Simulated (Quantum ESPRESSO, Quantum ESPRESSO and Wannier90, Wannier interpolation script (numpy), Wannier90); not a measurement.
## MnPt: anomalous Hall and Nernst conductivities from Wannier functions

Aim: the intrinsic anomalous Hall and Nernst conductivities of MnPt, and how far they are converged.

Program: Quantum ESPRESSO and Wannier90. Level of theory: PBE, plane waves, spinors with spin–orbit coupling; Wannier interpolation. Results are calculated unless marked as measured.

## Step 1: Set-up

It takes space group P4/mmm (No. 123, tetragonal). Conventional cell: a = 2.830 Å, b = 2.830 Å, c = 3.660 Å, α = 90.00°, β = 90.00°, γ = 90.00°. Nearest to Mn lie 8 Pt at 2.71 Å and 4 Mn at 2.83 Å. Nearest to Pt lie 8 Mn at 2.71 Å and 4 Pt at 2.83 Å. Farther neighbours are not listed.

The cell is taken from the Crystallography Open Database. 

## Step 2: SCF on spinors

Anomalous and spin Hall currents need spin–orbit coupling here, so the states are spinors from the start. The run fixes the density and the energy scale for the windows of the Wannier step. With the coupling on, the direction of the moments lowers the symmetry and decides which components may be finite.

Starting order: parallel moments, majority spin along (1.00, 0.00, 0.00).

The input, scf.in:

```
&control
  calculation = 'scf', prefix = 'w', outdir = './tmp', pseudo_dir = './pseudo'
/
&system
  ibrav = 0, nat = 2, ntyp = 2
  ecutwfc = 82
  occupations = 'smearing', smearing = 'fd', degauss = 0.003675
  nbnd = 55
  noncolin = .true., lspinorb = .true.
  starting_magnetization(1) = 0.350, angle1(1) = 90.0000, angle2(1) = 0.0000
/
&electrons
  conv_thr = 1e-09, mixing_beta = 0.4, mixing_mode = 'plain', electron_maxstep = 100
/
CELL_PARAMETERS angstrom
 2.83000000 0.00000000 0.00000000
 0.00000000 2.83000000 0.00000000
 0.00000000 0.00000000 3.66000000
ATOMIC_SPECIES
 Mn 1.0 Mn.upf
 Pt 1.0 Pt.upf
ATOMIC_POSITIONS crystal
 Mn 0.00000000 0.00000000 0.00000000
 Pt 0.50000000 0.50000000 0.50000000
K_POINTS automatic
 7 7 6 0 0 0
```

Run with:

```bash
$ OMP_NUM_THREADS=1 mpirun -n 4 pw.x -nk 4 -in scf.in > scf.out
```

The program printed:

```text
[excerpt: banner, timings and solver notes left out]
Program PWSCF v.7.5 starts
     bravais-lattice index     =            0
     lattice parameter (alat)  =       5.3479  a.u.
     unit-cell volume          =     197.8111 (a.u.)^3
     number of atoms/cell      =            2
     number of atomic types    =            2
     number of electrons       =        33.00
     number of Kohn-Sham states=           55
     kinetic-energy cutoff     =      82.0000  Ry
     charge density cutoff     =     328.0000  Ry
     scf convergence threshold =      1.0E-09
     mixing beta               =       0.4000
     number of iterations used =            8  plain     mixing
     Exchange-correlation= PBE
                           (   1   4   3   4   0   0   0)
     Noncollinear calculation with spin-orbit
     celldm(1)=   5.347925  celldm(2)=   0.000000  celldm(3)=   0.000000
     celldm(4)=   0.000000  celldm(5)=   0.000000  celldm(6)=   0.000000
     crystal axes: (cart. coord. in units of alat)
               a(1) = (   1.000000   0.000000   0.000000 )
               a(2) = (   0.000000   1.000000   0.000000 )
               a(3) = (   0.000000   0.000000   1.293286 )
     reciprocal axes: (cart. coord. in units 2 pi/alat)
               b(1) = (  1.000000  0.000000  0.000000 )
               b(2) = (  0.000000  1.000000  0.000000 )
               b(3) = (  0.000000  0.000000  0.773224 )
     PseudoPot. # 1 for Mn read from file:
     ./pseudo/Mn.upf
     Pseudo is Norm-conserving + core correction, Zval = 15.0
     Generated using ONCVPSP code by D. R. Hamann
     PseudoPot. # 2 for Pt read from file:
     ./pseudo/Pt.upf
     Pseudo is Norm-conserving + core correction, Zval = 18.0
     Generated using ONCVPSP code by D. R. Hamann
     atomic species   valence    mass     pseudopotential
     Mn               15.00     1.00000     Mn( 1.00)
     Pt               18.00     1.00000     Pt( 1.00)
      8 Sym. Ops., with inversion, found
   Cartesian axes
     site n.     atom                  positions (alat units)
         1        Mn     tau(   1) = (   0.0000000   0.0000000   0.0000000  )
         2        Pt     tau(   2) = (   0.5000000   0.5000000   0.6466431  )
     number of k points=    64  Fermi-Dirac smearing, width (Ry)=  0.0037
                       cart. coord. in units 2pi/alat
        k(    1) = (   0.0000000   0.0000000   0.0000000), wk =   0.0034014
        k(    2) = (   0.0000000   0.0000000   0.1288707), wk =   0.0068027
[... cut ...]
    16.3144  16.7163  17.0337  17.9362  18.0088  18.6044  18.8029  19.2705
    20.1370  20.5674  21.0502  21.6020  22.3678  22.4878  22.9128  24.3766
    27.3139  28.1130  29.2474  30.0274  30.4606  31.0633  31.7202  32.8258
    33.6395  34.2898  35.1713  35.5088  39.0295  39.3598  39.5143
          k = 0.4286 0.2857-0.2577 (  2485 PWs)   bands (ev):
   -78.8007 -78.5597 -61.3357 -57.4795 -44.0297 -43.9432 -30.7256 -30.3985
   -29.8117 -29.1610 -29.1332 -29.0433 -28.8765 -26.4713 -26.1229 -25.7200
    13.9854  14.3626  14.6273  14.7405  14.9554  15.5324  15.6653  15.8531
    16.1296  16.5798  16.9526  17.6340  17.7167  18.4186  18.6352  19.0662
    19.6769  20.7263  21.4258  21.5194  22.3938  23.4941  24.0243  25.1176
    25.3790  26.2457  27.9903  29.0094  29.7761  30.7466  31.9080  32.8945
    33.2400  33.7539  35.3956  35.8800  39.0502  39.5397  40.7166
          k = 0.4286 0.2857 0.3866 (  2482 PWs)   bands (ev):
   -78.8006 -78.5597 -61.3357 -57.4794 -44.0299 -43.9435 -30.7262 -30.3985
   -29.8126 -29.1625 -29.1332 -29.0434 -28.8781 -26.4719 -26.1228 -25.7207
    14.0905  14.4646  14.6451  14.7794  15.1736  15.4154  15.7033  16.1657
    16.3211  16.5923  17.4258  17.4889  17.7947  18.3306  18.5285  18.6343
    18.9143  20.5883  21.5025  22.3191  22.4501  23.1685  24.3083  24.7796
    25.6070  26.4164  26.7879  28.0487  30.4908  31.4710  31.6750  32.0874
    32.8256  33.8737  34.4257  34.8005  40.7789  41.2313  41.9470
     the Fermi energy is    19.5356 ev
!    total energy              =    -479.48746738 Ry
     estimated scf accuracy    <          9.9E-10 Ry
     smearing contrib. (-TS)   =      -0.00087294 Ry
     internal energy E=F+TS    =    -479.48659444 Ry
     The total energy is F=E-TS. E is the sum of the following terms:
     one-electron contribution =    -146.32988986 Ry
     hartree contribution      =      92.79679532 Ry
     xc contribution           =     -84.43868704 Ry
     ewald contribution        =    -341.51481285 Ry
     total magnetization       =     4.28    -0.00     0.00 Bohr mag/cell
     absolute magnetization    =     4.36 Bohr mag/cell
     convergence has been achieved in  11 iterations
     XML data file, charge density, pseudopotentials, collected wavefunctions
     Called by init_run:
     Called by electrons:
     Called by c_bands:
     Called by *egterg:
     Called by h_psi:
                                        0.00s GPU  (     690 calls)
     General routines
     Parallel routines
=------------------------------------------------------------------------------=
   JOB DONE.
=------------------------------------------------------------------------------=
=------------------------------------------------------------------------------=
   JOB DONE.
=------------------------------------------------------------------------------=
```

It took 53 s on 4 MPI ranks of Intel Xeon Platinum 8488C (Sapphire Rapids), shared host.

Numbers from this step:

| Property | Result |
| --- | --- |
| Fermi energy | 19.54 eV |
| magnetization | 4.28, 0, 0 μB |
| absolute magnetization | 4.36 μB |

Spin moment in the sphere by atom:

```csv
atom,x (μB),y (μB),z (μB),size
Mn1,3.82,0.00,0.00,3.82
Pt2,0.37,0.00,0.00,0.37
```

The run ends ferromagnetic, in the typed pattern.

## Step 3: Reference path

A path that lies mostly off the mesh serves as the test of the interpolation.

The input, bands.in:

```
&control
  calculation = 'bands', prefix = 'w', outdir = './tmp', pseudo_dir = './pseudo', verbosity = 'low'
/
&system
  ibrav = 0, nat = 2, ntyp = 2
  ecutwfc = 82
  occupations = 'smearing', smearing = 'fd', degauss = 0.003675
  nbnd = 55
  noncolin = .true., lspinorb = .true.
  starting_magnetization(1) = 0.350, angle1(1) = 90.0000, angle2(1) = 0.0000
/
&electrons
  conv_thr = 1e-09, mixing_beta = 0.4, mixing_mode = 'plain', electron_maxstep = 100, diago_full_acc = .true.
/
CELL_PARAMETERS angstrom
 2.83000000 0.00000000 0.00000000
 0.00000000 2.83000000 0.00000000
 0.00000000 0.00000000 3.66000000
ATOMIC_SPECIES
 Mn 1.0 Mn.upf
 Pt 1.0 Pt.upf
ATOMIC_POSITIONS crystal
 Mn 0.00000000 0.00000000 0.00000000
 Pt 0.50000000 0.50000000 0.50000000
K_POINTS crystal_b
6
 0.00000000 0.00000000 0.00000000 10
 0.00000000 0.50000000 0.00000000 10
 0.50000000 0.50000000 0.00000000 10
 0.00000000 0.00000000 0.00000000 10
 0.00000000 0.00000000 0.50000000 10
 0.00000000 0.50000000 0.50000000 10
```

Run with:

```bash
$ OMP_NUM_THREADS=1 mpirun -n 4 pw.x -nk 4 -in bands.in > bands.out
```

The program printed:

```text
[excerpt: banner, timings and solver notes left out]
[banner, memory and clock lines left out]
     bravais-lattice index     =            0
     lattice parameter (alat)  =       5.3479  a.u.
     unit-cell volume          =     197.8111 (a.u.)^3
     number of atoms/cell      =            2
     number of atomic types    =            2
     number of electrons       =        33.00
     number of Kohn-Sham states=           55
     kinetic-energy cutoff     =      82.0000  Ry
     charge density cutoff     =     328.0000  Ry
     Exchange-correlation= PBE
[...]
-78.8053 -78.5644 -61.3408 -57.4852 -44.0166 -43.9276 -30.7704 -30.2962
   -29.8426 -29.2172 -29.0263 -28.9360 -28.8756 -26.4835 -26.0143 -25.7475
    13.1619  13.2925  13.7599  13.8937  15.7700  16.0412  16.0939  16.6669
    16.9542  17.2687  17.3803  18.4519  18.4814  18.8228  19.0657  19.1701
    19.2643  19.3977  19.6175  20.4537  20.7209  22.1439  22.3018  22.5175
    23.8841  25.5357  26.3049  27.7893  34.7888  34.8860  34.9423  35.0560
    36.9110  38.0196  38.9334  39.0487  39.7656  40.1345  41.7844
     XML data file, pseudopotentials, collected wavefunctions
                                        0.00s GPU  (     495 calls)
                                        0.00s GPU  (     495 calls)
```

Wall time 27 s (4 MPI ranks); 1.8 min of CPU time.

## Step 4: Non-self-consistent run

This interface needs every point of a uniform mesh, without symmetry, and many empty states for the outer window.

The input, nscf.in:

```
&control
  calculation = 'nscf', prefix = 'w', outdir = './tmp', pseudo_dir = './pseudo', verbosity = 'low'
/
&system
  ibrav = 0, nat = 2, ntyp = 2
  ecutwfc = 82
  occupations = 'smearing', smearing = 'fd', degauss = 0.003675
  nbnd = 90
  noncolin = .true., lspinorb = .true.
  starting_magnetization(1) = 0.350, angle1(1) = 90.0000, angle2(1) = 0.0000
  nosym = .true., noinv = .true.
/
&electrons
  conv_thr = 1e-09, mixing_beta = 0.4, mixing_mode = 'plain', electron_maxstep = 100, diago_full_acc = .true.
/
CELL_PARAMETERS angstrom
 2.83000000 0.00000000 0.00000000
 0.00000000 2.83000000 0.00000000
 0.00000000 0.00000000 3.66000000
ATOMIC_SPECIES
 Mn 1.0 Mn.upf
 Pt 1.0 Pt.upf
ATOMIC_POSITIONS crystal
 Mn 0.00000000 0.00000000 0.00000000
 Pt 0.50000000 0.50000000 0.50000000
K_POINTS crystal
100
 0.0000000000 0.0000000000 0.0000000000 0.01000000
 0.0000000000 0.0000000000 0.2500000000 0.01000000
 0.0000000000 0.0000000000 0.5000000000 0.01000000
 ... (the rest of the uniform mesh)
```

Run with:

```bash
$ OMP_NUM_THREADS=1 mpirun -n 4 pw.x -nk 4 -in nscf.in > nscf.out
```

The program printed:

```text
[excerpt: banner, timings and solver notes left out]
[banner, memory and clock lines left out]
     bravais-lattice index     =            0
     lattice parameter (alat)  =       5.3479  a.u.
     unit-cell volume          =     197.8111 (a.u.)^3
     number of atoms/cell      =            2
     number of atomic types    =            2
     number of electrons       =        33.00
     number of Kohn-Sham states=           90
     kinetic-energy cutoff     =      82.0000  Ry
     charge density cutoff     =     328.0000  Ry
[...]
new r_m :   0.3953 (alat units)  2.1138 (a.u.) for type    2
     The potential is recalculated from file :
     ./tmp/w.save/charge-density
     Starting wfcs are   40 randomized atomic wfcs +   50 random wfcs
     Band Structure Calculation
     End of band structure calculation
     Number of k-points >= 100: set verbosity='high' to print the bands.
     the Fermi energy is    19.5314 ev
     (compare with:    19.5356 eV, computed in scf)
     XML data file, pseudopotentials, collected wavefunctions
                                        0.00s GPU  (     879 calls)
                                        0.00s GPU  (     879 calls)
```

Elapsed: 1.8 min, on 4 MPI ranks.

## Step 5: Overlaps, projections and spin matrices

Overlaps between neighbouring points give spreads and the position operator; the spin matrices serve the spin current.

The input, pw2wan.in:

```
&inputpp
  outdir = './tmp', prefix = 'w', seedname = 'w'
  write_mmn = .true., write_amn = .true., write_spn = .true., spn_formatted = .true.
/
```

Run with:

```bash
$ OMP_NUM_THREADS=1 mpirun -n 4 pw2wannier90.x -in pw2wan.in > pw2wannier90.out
```

The program printed:

```text
[excerpt: banner, timings and solver notes left out]
[banner, memory and clock lines left out]
     Reading nscf_save data
     ./tmp/w.save/
     IMPORTANT: XC functional enforced from input :
     Exchange-correlation= PBE
                           (   1   4   3   4   0   0   0)
     Any further DFT definition will be discarded
     Please, verify this is what you really want
     Reading collected, re-writing distributed wavefunctions
      Spin CASE ( non-collinear )
  Wannier mode is: standalone
  -----------------
  *** Reading nnkp
  -----------------
[...]
0.000000    0.000000    0.000000  1  1  1    1.000000
[... cut ...]
  *** Compute  A projections
  Number of local k points =      100
  AMN calculated
  ---------------
  *** Compute  M
  ---------------
  Number of local k points =      100
  MMN calculated
  ------------------
  *** Compute  Spin
  ------------------
  Number of local k points =      100
  SPIN calculated
  *** Orbital terms are not computed
  *** SHC terms are not computed
  ----------------
  *** Write bands
  ----------------
  *** Plot info is not printed
  *** Parity info is not printed
  ------------
  *** Stop pp
  ------------
     Internal routines:
     Internal routines:
```

Run time: 24 s. Hardware: 4 MPI ranks; 94 s of CPU time.

## Step 6: Wannier90

The subspace is chosen for smoothness across the zone with the frozen states kept; with no localisation steps the functions are the projections of the trial orbitals on that subspace.

The input, w.win:

```
num_wann = 36
num_bands = 74
exclude_bands = 1-16
dis_win_max = 63.24
dis_froz_max = 22.54
dis_num_iter = 100
dis_conv_tol = 1e-7
dis_mix_ratio = 0.8
num_iter = 0
conv_tol = 1e-6
conv_window = 4
num_print_cycles = 50
guiding_centres = true
spinors = true
spn_formatted = true
write_u_matrices = true
begin projections
f=0.000000,0.000000,0.000000:s;p;d
f=0.500000,0.500000,0.500000:s;p;d
end projections
begin unit_cell_cart
ang
 2.83000000 0.00000000 0.00000000
 0.00000000 2.83000000 0.00000000
 0.00000000 0.00000000 3.66000000
end unit_cell_cart
begin atoms_frac
Mn 0.00000000 0.00000000 0.00000000
Pt 0.50000000 0.50000000 0.50000000
end atoms_frac
mp_grid = 5 5 4
begin kpoints
 0.0000000000 0.0000000000 0.0000000000
 0.0000000000 0.0000000000 0.2500000000
 0.0000000000 0.0000000000 0.5000000000
 ... (the rest of the uniform mesh)
end kpoints
```

Run with:

```bash
$ OMP_NUM_THREADS=1 mpirun -n 4 wannier90.x w > wannier90.out
```

The program printed:

```text
[excerpt: banners, tables of k-points and intermediate centres left out]
                                    SYSTEM
                                    ------
                              Lattice Vectors (Ang)
                    a_1     2.830000   0.000000   0.000000
                    a_2     0.000000   2.830000   0.000000
                    a_3     0.000000   0.000000   3.660000
                   Unit Cell Volume:      29.31257  (Ang^3)
                        Reciprocal-Space Vectors (Ang^-1)
                    b_1     2.220207   0.000000   0.000000
                    b_2     0.000000   2.220207   0.000000
                    b_3     0.000000   0.000000   1.716717
 *----------------------------------------------------------------------------*
 |   Site       Fractional Coordinate          Cartesian Coordinate (Ang)     |
 +----------------------------------------------------------------------------+
 | mn   1   0.00000   0.00000   0.00000   |    0.00000   0.00000   0.00000    |
 | pt   1   0.50000   0.50000   0.50000   |    1.41500   1.41500   1.83000    |
 *----------------------------------------------------------------------------*
                                ------------
                                K-POINT GRID
                                ------------
             Grid size =  5 x  5 x  4      Total points =  100
 *---------------------------------- MAIN ------------------------------------*
 |  Number of Wannier Functions               :                36             |
 |  Number of Objective Wannier Functions     :                36             |
 |  Number of input Bloch states              :                74             |
[... cut ...]
  WF centre and spread    4  (  0.000000,  0.000000,  0.000000 )     1.77280624
  WF centre and spread    5  ( -0.000000,  0.000000, -0.000000 )     1.69550450
  WF centre and spread    6  ( -0.000000, -0.000000, -0.000000 )     1.69550450
  WF centre and spread    7  ( -0.000000, -0.000000, -0.000000 )     1.69566024
  WF centre and spread    8  (  0.000000,  0.000000, -0.000000 )     1.69566024
  WF centre and spread    9  ( -0.000000, -0.000000,  0.000000 )     0.61945865
  WF centre and spread   10  ( -0.000000, -0.000000,  0.000000 )     0.61945865
  WF centre and spread   11  (  0.000000, -0.000000, -0.000000 )     0.59308200
  WF centre and spread   12  (  0.000000, -0.000000, -0.000000 )     0.59308200
  WF centre and spread   13  (  0.000000,  0.000000, -0.000000 )     0.59325790
  WF centre and spread   14  (  0.000000,  0.000000,  0.000000 )     0.59325790
  WF centre and spread   15  (  0.000000, -0.000000,  0.000000 )     0.60163960
  WF centre and spread   16  ( -0.000000,  0.000000,  0.000000 )     0.60163960
  WF centre and spread   17  ( -0.000000,  0.000000, -0.000000 )     0.60186255
  WF centre and spread   18  (  0.000000, -0.000000, -0.000000 )     0.60186255
  WF centre and spread   19  (  1.415000,  1.415000,  1.830000 )     1.89993004
  WF centre and spread   20  (  1.415000,  1.415000,  1.830000 )     1.89993004
  WF centre and spread   21  (  1.415000,  1.415000,  1.830000 )     2.07991142
  WF centre and spread   22  (  1.415000,  1.415000,  1.830000 )     2.07991142
  WF centre and spread   23  (  1.415000,  1.415000,  1.830000 )     1.96703588
  WF centre and spread   24  (  1.415000,  1.415000,  1.830000 )     1.96703588
  WF centre and spread   25  (  1.415000,  1.415000,  1.830000 )     1.96693217
  WF centre and spread   26  (  1.415000,  1.415000,  1.830000 )     1.96693217
  WF centre and spread   27  (  1.415000,  1.415000,  1.830000 )     0.85952228
  WF centre and spread   28  (  1.415000,  1.415000,  1.830000 )     0.85952228
  WF centre and spread   29  (  1.415000,  1.415000,  1.830000 )     0.83495648
  WF centre and spread   30  (  1.415000,  1.415000,  1.830000 )     0.83495648
  WF centre and spread   31  (  1.415000,  1.415000,  1.830000 )     0.83499667
  WF centre and spread   32  (  1.415000,  1.415000,  1.830000 )     0.83499667
  WF centre and spread   33  (  1.415000,  1.415000,  1.830000 )     0.82093597
  WF centre and spread   34  (  1.415000,  1.415000,  1.830000 )     0.82093597
  WF centre and spread   35  (  1.415000,  1.415000,  1.830000 )     0.85361415
  WF centre and spread   36  (  1.415000,  1.415000,  1.830000 )     0.85361415
  Sum of centres and spreads ( 25.470000, 25.470000, 32.940000 )    43.95097235
         Spreads (Ang^2)       Omega I      =    25.033987536
        ================       Omega D      =     0.000298936
                               Omega OD     =    18.916685879
    Final Spread (Ang^2)       Omega Total  =    43.950972351
 Writing checkpoint file w.chk... done
 *---------------------------------------------------------------------------*
 |                               PLOTTING                                    |
 *---------------------------------------------------------------------------*
 *===========================================================================*
 *===========================================================================*
 All done: wannier90 exiting
```

This step gave:

```yaml
gauge_invariant_spread: 25.03 Å²
diagonal_spread: 2.99e-4 Å²
off_diagonal_spread: 18.92 Å²
total_spread: 43.95 Å²
```

(Part 1 of 3 ends here.)

[Logs and program files are shortened in this print: banners, set-up blocks, solver, clock and traceback lines can be left out without a mark of their own.]

[Logs are printed without paths, hosts, clocks, repeated set-up lines and the standing remarks that a program may print on its own settings, such as how far it seeks lower states.]

[Hosts, paths, dates, database ids (printed as entryN), source tags and the programs' standing remarks are cut or masked in the printed files.]

[Where a cell is said to come from a database of computed structures, the database is the Materials Project.]

[Lattice constants of own cells that a recipe calls measured were typed without a cited source.]
